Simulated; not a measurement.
# MnIr: parallel and opposed starts

A self-consistent run ends on one state, which hangs on the start. Several orders of MnIr are therefore started and their energies compared.

Program: an electronic-structure code. Level of theory: LDA; plane-wave spin-polarised DFT, collinear, default PAW files, self-consistent single point. Results are calculated unless marked as measured.

## 1. The structure

It takes space group P4/mmm (No. 123, tetragonal). Conventional cell: a = 2.726 Å, b = 2.726 Å, c = 3.643 Å, α = 90.00°, β = 90.00°, γ = 90.00°. Nearest to Mn lie 8 Ir at 2.65 Å and 4 Mn at 2.73 Å. Nearest to Ir lie 8 Mn at 2.65 Å and 4 Ir at 2.73 Å. Farther neighbours are not listed.

## 2. Run 1 (ferro +)

A self-consistent run from these starting moments shows which magnetic state they lead to.

All moments start parallel, the simplest order.

The input, input.yaml:

```yaml
crystal:
  lattice:
    - [2.7258966415, 0.0, 0.0]
    - [0.0, 2.7258966415, 0.0]
    - [0.0, 0.0, 3.643]
  atoms:
    - { symbol: Mn, position: [0.5, 0.5, 0.5], spin: 3.5 }
    - { symbol: Ir, position: [0.0, 0.0, 0.0] }
magnetization:
  spin_polarized: true
kpoints:
  mp_grid: { grid: [12, 12, 10] }
hamiltonian:
  xc: lda
scf:
  occupations: { method: fermi_dirac, width: 0.1 }
  lower_state_search: "off"
checkpoint:
  write: ground.run
  compress: false
  write_wavefunctions: false
  write_every: 100000
output:
  write_density: true
  write_potential: true
  elf: true
  volumetric_format: npy
```

Started as:

```console
> dft run input.yaml --threads 2 --pin off --max-ram 5120MiB --backend cpu --events-out ev --progress --plain --runs-dir out
```

Numbers of over 12 decimals in the logs are rounded to 6 here.

What it wrote:

```text
Engine: dft, aarch64-unknown-linux-gnu
Pseudopotentials: kind: paw
Pseudopotential: Mn, paw, valence charge 15, recommended cutoff 420 eV (normal), Mn.paw
Pseudopotential: Ir, paw, valence charge 17, recommended cutoff 420 eV (normal), Ir.paw
Functional definition: SPW92
  exchange = slater_x
  correlation = pw_c
Crystal: 2 atoms, lattice volume = 27.069 Å³
Basis set: ecut = 420 eV, 537 PW (Γ)
Bands: 22, of which v1, the nominal top of the filled ones, is band 16 counted from 1 (15 counted from 0)
Symmetry: 16 space group operations
Space group: P4/mmm (ITA 123), of the structure as read, at distance tolerance 3.0e-5 Å
Magnetic group: BNS 123.339 (UNI 999), of the structure as read, at distance tolerance 3.0e-5 Å
k-points: 168 of 1440
Non-local potential: Mn, projectors of the file, l = 0: 3, l = 1: 2, l = 2: 3, l = 3: 1
Non-local potential: Ir, projectors of the file, l = 0: 3, l = 1: 2, l = 2: 2, l = 3: 1
PAW form: soft (Blöchl's): semilocal exchange-correlation on the pseudo side does not see the compensation charge
PAW frozen core: Mn, regenerated for the run's functional, and the local potential with it (the file was generated under x = pbe(κ = 0.804, μ = 0.219515), c = pbe(β = 0.066725))
PAW frozen core: Ir, regenerated for the run's functional, and the local potential with it (the file was generated under x = pbe(κ = 0.804, μ = 0.219515), c = pbe(β = 0.066725))
PAW one-centre angular grid: Mn, 590 points (default); XC on 64 Gauss nodes
PAW one-centre angular grid: Ir, 590 points (default); XC on 64 Gauss nodes
Initial density: superposition of atomic densities (chi_scale 0.1, normalization cell)
Starting moments: Σ|m| = 3.5 μB on 1 of 2 sites
Initial wavefunctions: pseudopotential atomic-orbital guess
Functional: x = slater, c = lda
SCF iter   1: F=—  HF=-15504.778618 eV  |F-HF|=—  |Δ(HF+E_count)|=         —  Δρ=5.25e-2 (↑5.25e-2 ↓4.71e-2)  dr2=1.11e0  dr2_m=4.19e-1  M=2.573 μB ∫|m|=2.858 μB  β_m=0.30  ethr=3.10e-3  ⟨swp⟩=4.0  Hψ=26837  notcnv=0
preconditioner: auto → none  [metal: Δε(μ)=0.002 eV  Ē_g=8.145 eV  σ=0.100 eV  W_gap=0.01  n_scr=6 (ndim 8)  ℏωp=28.5 eV  f_vac=0.000  D(μ)=2.66/eV (n_scr^D=36)  sad-step TF]
SCF iter   2: F=—  HF=-15504.625091 eV  |F-HF|=—  |Δ(HF+E_count)|=   1.54e-1  Δρ=4.94e-2 (↑4.94e-2 ↓2.85e-2)  dr2=2.82e-1  dr2_m=3.18e-1  M=2.670 μB ∫|m|=2.952 μB  β_m=0.30  ethr=3.10e-3  ⟨swp⟩=1.9  Hψ=10855  notcnv=0
SCF iter   3: F=—  HF=-15504.633310 eV  |F-HF|=—  |Δ(HF+E_count)|=   8.22e-3  Δρ=4.58e-2 (↑1.81e-2 ↓4.58e-2)  dr2=7.75e-1  dr2_m=1.72e-1  M=2.586 μB ∫|m|=2.884 μB  β_m=0.30  ethr=8.82e-4  ⟨swp⟩=2.5  Hψ=12582  notcnv=0  defer=3
Mixer restart at iter 3: flushing history
spin-set hold released at iteration 3 (the charge has settled, or the pull on large starting moments outlasts its swing): the magnetisation degrees of freedom join the quasi-Newton model from the next iteration; the mixer history was flushed
SCF iter   4: F=—  HF=-15505.044474 eV  |F-HF|=—  |Δ(HF+E_count)|=   4.11e-1  Δρ=8.76e-2 (↑8.76e-2 ↓3.61e-2)  dr2=5.30e0  dr2_m=2.16e-1  M=2.635 μB ∫|m|=2.798 μB  β_m=0.14  ethr=8.82e-4  ⟨swp⟩=3.1  Hψ=15643  notcnv=0  defer=2  recentre
SCF iter   5: F=—  HF=-15504.603460 eV  |F-HF|=—  |Δ(HF+E_count)|=   4.41e-1  Δρ=3.16e-2 (↑1.72e-2 ↓3.16e-2)  dr2=1.73e-1  dr2_m=1.29e-1  M=2.577 μB ∫|m|=2.868 μB  β_m=0.10  ethr=8.82e-4  ⟨swp⟩=2.8  Hψ=14639  notcnv=0  defer=11
SCF iter   6: F=—  HF=-15504.609920 eV  |F-HF|=—  |Δ(HF+E_count)|=   6.46e-3  Δρ=2.11e-2 (↑1.92e-2 ↓2.11e-2)  dr2=9.86e-3  dr2_m=9.78e-2  M=2.511 μB ∫|m|=2.806 μB  β_m=0.05  ethr=5.41e-4  ⟨swp⟩=2.0  Hψ=10345  notcnv=0  defer=9
SCF iter   7: F=—  HF=-15504.625756 eV  |F-HF|=—  |Δ(HF+E_count)|=   1.58e-2  Δρ=2.15e-2 (↑1.24e-2 ↓2.15e-2)  dr2=3.00e-2  dr2_m=6.81e-2  M=2.445 μB ∫|m|=2.741 μB  β_m=0.13  ethr=3.08e-5  ⟨swp⟩=2.1  Hψ=11218  notcnv=0  defer=9
SCF iter   8: F=—  HF=-15504.661543 eV  |F-HF|=—  |Δ(HF+E_count)|=   3.58e-2  Δρ=1.75e-2 (↑1.06e-2 ↓1.75e-2)  dr2=4.29e-2  dr2_m=4.29e-2  M=2.118 μB ∫|m|=2.453 μB  β_m=0.17  ethr=3.08e-5  ⟨swp⟩=2.0  Hψ=12853  notcnv=0  defer=9
SCF iter   9: F=—  HF=-15504.658900 eV  |F-HF|=—  |Δ(HF+E_count)|=   2.64e-3  Δρ=1.81e-2 (↑1.03e-2 ↓1.81e-2)  dr2=4.85e-2  dr2_m=4.47e-2  M=2.154 μB ∫|m|=2.487 μB  β_m=0.21  ethr=3.08e-5  ⟨swp⟩=1.0  Hψ=7913  notcnv=0  defer=8
[...]
SCF iter  15: F=—  HF=-15504.706247 eV  |F-HF|=—  |Δ(HF+E_count)|=   1.44e-2  Δρ=7.22e-3 (↑4.06e-3 ↓7.22e-3)  dr2=2.40e-2  dr2_m=3.88e-3  M=1.406 μB ∫|m|=1.703 μB  β_m=0.50  ethr=1.19e-5  ⟨swp⟩=2.0  Hψ=14811  notcnv=0  defer=5
SCF iter  16: F=—  HF=-15504.708058 eV  |F-HF|=—  |Δ(HF+E_count)|=   1.81e-3  Δρ=1.83e-3 (↑1.83e-3 ↓1.81e-3)  dr2=1.05e-3  dr2_m=4.57e-4  M=1.312 μB ∫|m|=1.565 μB  β_m=0.74  ethr=1.19e-5  ⟨swp⟩=2.1  Hψ=12680  notcnv=0
SCF iter  17: F=—  HF=-15504.708146 eV  |F-HF|=—  |Δ(HF+E_count)|=   8.73e-5  Δρ=1.07e-3 (↑1.07e-3 ↓8.53e-4)  dr2=5.32e-5  dr2_m=2.10e-4  M=1.383 μB ∫|m|=1.643 μB  β_m=0.77  ethr=3.29e-6  ⟨swp⟩=1.8  Hψ=10702  notcnv=0
SCF iter  18: F=—  HF=-15504.708318 eV  |F-HF|=—  |Δ(HF+E_count)|=   1.72e-4  Δρ=4.17e-4 (↑4.17e-4 ↓2.47e-4)  dr2=7.55e-5  dr2_m=1.00e-5  M=1.347 μB ∫|m|=1.601 μB  β_m=0.63  ethr=1.66e-7  ⟨swp⟩=2.1  Hψ=12921  notcnv=0
SCF iter  19: F=—  HF=-15504.708299 eV  |F-HF|=—  |Δ(HF+E_count)|=   1.95e-5  Δρ=2.66e-4 (↑2.66e-4 ↓1.12e-4)  dr2=1.25e-5  dr2_m=5.56e-6  M=1.345 μB ∫|m|=1.598 μB  β_m=0.70  ethr=1.66e-7  ⟨swp⟩=2.0  Hψ=9876  notcnv=0
SCF iter  20: F=—  HF=-15504.708300 eV  |F-HF|=—  |Δ(HF+E_count)|=   1.37e-6  Δρ=8.17e-5 (↑6.24e-5 ↓8.17e-5)  dr2=5.75e-6  dr2_m=5.71e-7  M=1.347 μB ∫|m|=1.601 μB  β_m=0.72  ethr=3.89e-8  ⟨swp⟩=2.3  Hψ=11117  notcnv=0
SCF iter  21: F=—  HF=-15504.708300 eV  |F-HF|=—  |Δ(HF+E_count)|=   8.11e-8  Δρ=3.46e-5 (↑3.46e-5 ↓2.30e-5)  dr2=5.20e-7  dr2_m=7.87e-8  M=1.347 μB ∫|m|=1.601 μB  β_m=0.73  ethr=1.80e-8  ⟨swp⟩=1.0  Hψ=7393  notcnv=0
iter 22 did not close the SCF: its close was put off for a magnetic moment that had not settled (scf_convergence_deferred on its scf_iter line)
SCF iter  22: F=-15504.708300 eV  HF=-15504.708300 eV  |F-HF|=6.26e-9  |Δ(HF+E_count)|=   1.11e-8  Δρ=1.00e-5 (↑1.00e-5 ↓5.76e-6)  dr2=1.27e-8  dr2_m=1.07e-8  M=1.347 μB ∫|m|=1.601 μB  β_m=0.76  ethr=3.13e-10  ⟨swp⟩=1.8  Hψ=17403  notcnv=0
SCF iter  23: F=-15504.708300 eV  HF=-15504.708300 eV  |F-HF|=9.29e-9  |Δ(HF+E_count)|=   4.19e-9  Δρ=3.55e-6 (↑3.31e-6 ↓3.55e-6)  dr2=9.88e-9  dr2_m=6.92e-10  M=1.348 μB ∫|m|=1.601 μB  ethr=3.98e-11  ⟨swp⟩=1.4  Hψ=20092  notcnv=0
SCF 1 converged in 23 iterations: F = -15504.708300 eV  dr2 = 9.88e-9
  greatest PAW one-centre occupation: 1.000 electrons in one spin orbital (limit 2), on the Mn atom at site 0 (counted from 0), in its partial waves of l = 1
SCF converged after 23 iterations
Magnetization: 1.3475 μB (16.6738 up, 15.3262 down)
Absolute magnetization: 1.6044 μB (∫|ρ↑−ρ↓|, with the PAW one-centre terms)
Spin contamination: 0.0809 ħ² per cell (⟨S²⟩ above its minimum at these occupations)
Per-site moments (μB) at R_I (Å): [(1.427044, 1.093951), (-0.092346, 1.093951)]
Free energy (F): -15504.708300 eV
Harris-Foulkes:  -15504.708300 eV  (|F-HF|=9.29e-9)
Internal energy: -15504.623828 eV  (E = F + TS)
E sigma→0 (E₀):  -15504.666064 eV
Entropy (-TS):   -0.084472 eV (-42.236 meV/atom)
Fermi energy:    20.775892 eV
--- Per-component energies (eV) ---
  E_band       = -307.523137
  E_kinetic    = 925.785742
  E_local      = -2832.525829  (includes V_loc(G=0)·N_el)
  E_nonlocal   = 322.972983
  E_hartree    = 1127.299160
  E_xc         = -379.250964
  E_vxc        = -445.073591  (∫ρ·V_xc dr)
  E_paw        = -10193.221022  (= ΣΔE_a)
  E_vpaw       = -533.277753  (= ΣTr[D̂ρ^β])
  E_aug_tail   = 0.000027  (compensation charges beyond the density's cutoff)
  E_ewald      = -4476.479480
  E_core_change = 0.795555  (= ΣΔE_core)
  E_smearing   = -0.084472  (= −TS)
  E_closure    = 0.000000  (closes the sum)
  Σ components = -15504.708300   (vs F -15504.708300, Δ=0.00e0)
--- Band table (eV; the first three rows and the last of 336) ---
  k-point 0 ↑: bands = [... 12 lower, 18.2401, 19.0394, 19.9149, 20.4055, 21.6684, 22.0255, 22.0255, 23.8818, ... 2 higher]
  k-point 1 ↑: bands = [... 12 lower, 18.2974, 18.9602, 19.9491, 20.3320, 21.6263, 21.8630, 21.8630, 23.3094, ... 2 higher]
  k-point 2 ↑: bands = [... 12 lower, 18.4687, 18.7459, 20.0476, 20.1246, 21.4343, 21.4343, 21.5070, 22.0147, ... 2 higher]
  k-point 167 ↓: bands = [... 12 lower, 19.1379, 19.1379, 20.0300, 21.4532, 22.5104, 22.6401, 28.9613, 28.9613, ... 2 higher]
```

Elapsed: 13 s, on 2 threads of Arm Neoverse V1, shared host; peak memory 0.41 GiB; 25 s of CPU time.

Reading the cycles: dr2 is the Hartree energy of the density residual (eV), the measure of convergence; HF is the Harris–Foulkes estimate of the energy, which meets the free energy F at convergence.

Site moment by atom:

| atom | site moment (μB) |
| --- | --- |
| Mn1 | 1.43 |
| Ir2 | -0.09 |

The run ends ferromagnetic, with moments up to 1.43 μB.

Spin density in the ac plane at fractional y = 0.000, with atoms of Ir within 0.2 Å of it.

Ten even steps from '_' (-0.046 e/Å³) to '@' (0.065 e/Å³):
```
::....========--========....
##--__..--------------..__--
@@**....::----------::....**
##++--::::----------::::--++
++==----------------------==
------------======----------
--------==============------
------==================----
------==================----
------==================----
------==================----
--------==============------
------------======----------
++==----------------------==
##++--::::----------::::--++
@@**....::----------::....**
##--__..--------------..__--
::....========--========....
....==****==========****==..
```
Columns run along a (2.7 Å), rows up along c (3.6 Å). Atoms in or near the plane, at fractional coordinates: Ir at (0.00, 0.00).

Valence density in the ac plane at fractional y = 0.000, with atoms of Ir within 0.2 Å of it. It is the smooth field of the valence electrons, not physical close to the nuclei.

Values in e/Å³, 18 rows by 14 columns, each cell a mean:
```
9.0 8.8 7.3 4.4 1.9 0.8 0.5 0.4 0.5 0.8 1.9 4.4 7.3 8.8
7.8 7.2 5.4 3.1 1.4 0.7 0.4 0.4 0.4 0.7 1.4 3.1 5.4 7.2
4.8 4.3 3.0 1.7 0.8 0.5 0.4 0.3 0.4 0.5 0.8 1.7 3.0 4.3
2.1 1.9 1.3 0.8 0.5 0.4 0.3 0.3 0.3 0.4 0.5 0.8 1.3 1.9
0.8 0.8 0.6 0.5 0.4 0.3 0.3 0.3 0.3 0.3 0.4 0.5 0.6 0.8
0.4 0.4 0.4 0.3 0.3 0.3 0.3 0.3 0.3 0.3 0.3 0.3 0.4 0.4
0.3 0.3 0.3 0.2 0.2 0.3 0.3 0.3 0.3 0.3 0.2 0.2 0.3 0.3
0.2 0.2 0.2 0.2 0.2 0.2 0.3 0.3 0.3 0.2 0.2 0.2 0.2 0.2
0.2 0.2 0.2 0.2 0.2 0.2 0.3 0.3 0.3 0.2 0.2 0.2 0.2 0.2
0.2 0.2 0.2 0.2 0.2 0.2 0.3 0.3 0.3 0.2 0.2 0.2 0.2 0.2
0.3 0.3 0.2 0.2 0.2 0.2 0.3 0.3 0.3 0.2 0.2 0.2 0.2 0.3
0.4 0.4 0.4 0.3 0.3 0.3 0.3 0.3 0.3 0.3 0.3 0.3 0.4 0.4
0.8 0.7 0.6 0.5 0.4 0.3 0.3 0.3 0.3 0.3 0.4 0.5 0.6 0.7
2.0 1.8 1.3 0.8 0.5 0.4 0.3 0.3 0.3 0.4 0.5 0.8 1.3 1.8
4.7 4.2 2.9 1.6 0.8 0.5 0.4 0.3 0.4 0.5 0.8 1.6 2.9 4.2
7.6 7.0 5.3 3.0 1.3 0.7 0.4 0.4 0.4 0.7 1.3 3.0 5.3 7.0
8.9 8.7 7.2 4.3 1.9 0.8 0.5 0.4 0.5 0.8 1.9 4.3 7.2 8.7
9.0 9.0 7.9 5.0 2.2 0.9 0.5 0.4 0.5 0.9 2.2 5.0 7.9 9.0
```
Columns run along a (2.7 Å), rows up along c (3.6 Å). Atoms in or near the plane, at fractional coordinates: Ir at (0.00, 0.00).

ELF in the ac plane at fractional y = 0.000, with atoms of Ir within 0.2 Å of it. It is the smooth field of the valence electrons, not physical close to the nuclei.

Ten even steps from '_' (0.24) to '@' (0.67):
```
==**@@%%==....--....==%%@@**
@@@@@@##--__..::..__--##@@@@
@@@@%%==..__..::..__..==%%@@
****==::__..::::::..__::==**
::::......::::::::::......::
__......::::::::::::::......
__....::::::::::::::::::....
______..................____
__________..........________
__________..........________
______..................____
__....::::::::::::::::::....
__......::::::::::::::......
::::......::::::::::......::
****==::__..::::::..__::==**
@@@@%%==..__..::..__..==%%@@
@@@@@@##--__..::..__--##@@@@
==**@@%%==....--....==%%@@**
__==@@@@++....--....++@@@@==
```
Columns run along a (2.7 Å), rows up along c (3.6 Å). Atoms in or near the plane, at fractional coordinates: Ir at (0.00, 0.00).

## 3. Start 2: antiferro q=(1/2,1/2,1/2) +−

Wavevectors q are in fractions of the reciprocal vectors of the first cell as typed.

Opposed moments come next.

This order needs a doubled cell of 4 atoms.

input.yaml, the sections that differ from step 2:

```yaml
crystal:
  lattice:
    - [5.451793283, 0.0, 0.0]
    - [2.7258966415, 2.7258966415, 0.0]
    - [2.7258966415, 0.0, 3.643]
  atoms:
    - { symbol: Mn, position: [0.75, 0.5, 0.5], spin: 3.5 }
    - { symbol: Mn, position: [0.25, 0.5, 0.5], spin: -3.5 }
    - { symbol: Ir, position: [0.0, 0.0, 0.0] }
    - { symbol: Ir, position: [0.5, 0.0, 0.0] }
kpoints:
  mp_grid: { grid: [12, 12, 12] }
# magnetization, hamiltonian, scf, checkpoint: as in step 2
# output: removed
```

What it wrote:

```text
[...]
Crystal: 4 atoms, lattice volume = 54.139 Å³
Basis set: ecut = 420 eV, 1073 PW (Γ)
Bands: 43, of which v1, the nominal top of the filled ones, is band 32 counted from 1 (31 counted from 0)
Symmetry: 16 space group operations
[...]
k-points: 163 of 1728
[...]
Starting moments: Σ|m| = 7 μB on 2 of 4 sites
Starting magnetic order: antiferromagnet; a translation exchanges its spin sublattices: spin-degenerate at every k-point
[...]
iter 1 solved again at ethr=3.00e-3 eV; its pass at ethr=3.10e-3 eV (dr2=1.92e0 eV) is discarded
SCF iter   1: F=—  HF=-31009.984082 eV  |F-HF|=—  |Δ(HF+E_count)|=         —  Δρ=4.92e-2 (↑4.92e-2 ↓4.92e-2)  dr2=1.92e0  dr2_m=8.23e-1  M=0.000 μB ∫|m|=5.551 μB  β_m=0.30  ethr=3.00e-3  ⟨swp⟩=1.2  Hψ=30734  notcnv=0
[...]
spin=Collinear: Kerker preconditioning applied to the charge; magnetization (m = ρ↑ − ρ↓) channel mixes plain (no charge-response kernel on spin).
[...]
SCF iter   2: F=—  HF=-31009.747570 eV  |F-HF|=—  |Δ(HF+E_count)|=   2.37e-1  Δρ=3.57e-2 (↑3.57e-2 ↓3.57e-2)  dr2=6.03e-1  dr2_m=4.70e-1  M=0.000 μB ∫|m|=5.487 μB  β_m=0.61  ethr=3.00e-3  ⟨swp⟩=2.0  Hψ=8523  notcnv=0
[...]
SCF iter  12: F=-31009.714479 eV  HF=-31009.714479 eV  |F-HF|=3.58e-9  |Δ(HF+E_count)|=   9.20e-9  Δρ=1.46e-6 (↑1.46e-6 ↓1.46e-6)  dr2=4.09e-9  dr2_m=1.94e-10  M=0.000 μB ∫|m|=4.649 μB  ethr=1.43e-10  ⟨swp⟩=1.1  Hψ=14557  notcnv=0
SCF 1 converged in 12 iterations: F = -31009.714479 eV  dr2 = 4.09e-9
[...]
SCF converged after 12 iterations
an eigenvalue changed by more than its tolerance at an iteration that met the thresholds in force, so the SCF went on 1 time: the last check found none over its tolerance
Magnetization: 0.0000 μB (32.0000 up, 32.0000 down)
Absolute magnetization: 4.6563 μB (∫|ρ↑−ρ↓|, with the PAW one-centre terms)
[...]
Per-site moments (μB) at R_I (Å): [(2.199058, 1.093951), (-2.199058, 1.093951), (-1.622031054836571e-16, 1.093951), (1.62203105483657e-16, 1.093951)]
Free energy (F): -31009.714479 eV
[...]
Internal energy: -31009.569304 eV  (E = F + TS)
E sigma→0 (E₀):  -31009.641892 eV
Entropy (-TS):   -0.145176 eV (-36.294 meV/atom)
Fermi energy:    20.801637 eV
[...]
```

Elapsed: 16 s, on 2 threads; peak memory 0.67 GiB.

Site moment by atom:

| atom | site moment (μB) |
| --- | --- |
| Mn1 | 2.20 |
| Mn2 | -2.20 |
| Ir3 | 0.00 |
| Ir4 | 0.00 |

The run ends antiferromagnetic, with moments up to 2.20 μB, 74.5 meV an atom below the first run in free energy.

## 4. Run 3 (antiferro q=(1/2,1/2,0) +−)

A self-consistent run from these starting moments shows which magnetic state they lead to.

The cell is doubled to 4 atoms to hold this order.

This run holds the same structure in another cell (c 4.550 → 3.643 Å, α 64.9 → 90.0°, β 53.2 → 90.0°).

input.yaml, the sections that differ from step 3:

```yaml
crystal:
  lattice:
    - [5.451793283, 0.0, 0.0]
    - [2.7258966415, 2.7258966415, 0.0]
    - [0.0, 0.0, 3.643]
  atoms:
    - { symbol: Mn, position: [0.0, 0.5, 0.5], spin: 3.5 }
    - { symbol: Mn, position: [0.5, 0.5, 0.5], spin: -3.5 }
    - { symbol: Ir, position: [0.0, 0.0, 0.0] }
    - { symbol: Ir, position: [0.5, 0.0, 0.0] }
kpoints:
  mp_grid: { grid: [6, 12, 10] }
# magnetization, hamiltonian, scf, checkpoint: as in step 3
```

What it wrote:

```text
[...]
Crystal: 4 atoms, lattice volume = 54.139 Å³
Basis set: ecut = 420 eV, 1069 PW (Γ)
Bands: 43, of which v1, the nominal top of the filled ones, is band 32 counted from 1 (31 counted from 0)
Symmetry: 16 space group operations
[...]
k-points: 96 of 720
[...]
Starting moments: Σ|m| = 7 μB on 2 of 4 sites
[...]
Absolute magnetization: 5.8365 μB (∫|ρ↑−ρ↓|, with the PAW one-centre terms)
[...]
Per-site moments (μB) at R_I (Å): [(2.643885, 1.093951), (-2.643885, 1.093951), (4.998443859794685e-16, 1.093951), (-4.998443859794685e-16, 1.093951)]
Free energy (F): -31010.045782 eV
[...]
Internal energy: -31009.977177 eV  (E = F + TS)
E sigma→0 (E₀):  -31010.011480 eV
Entropy (-TS):   -0.068605 eV (-17.151 meV/atom)
Fermi energy:    20.891632 eV
[...]
[key lines of the parts left out:]
SCF converged after 10 iterations
Magnetization: 0.0000 μB (32.0000 up, 32.0000 down)
```

It took 10 s on 2 threads; peak memory 0.53 GiB.

Site moment by atom:

| atom | site moment (μB) |
| --- | --- |
| Mn1 | 2.64 |
| Mn2 | -2.64 |
| Ir3 | 0.00 |
| Ir4 | 0.00 |

The run ends antiferromagnetic, with moments up to 2.64 μB, 157 meV an atom below the first run in free energy.

(Continued in part 2 of 2.)

[Logs and program files are shortened in this print: banners, set-up blocks, solver, clock and traceback lines can be left out without a mark of their own.]

[Logs are printed without paths, hosts, clocks, repeated set-up lines and the standing remarks that a program may print on its own settings, such as how far it seeks lower states.]

[Hosts, paths, dates, database ids (printed as entryN), source tags and the programs' standing remarks are cut or masked in the printed files.]

[Where a cell is said to come from a database of computed structures, the database is the Materials Project.]
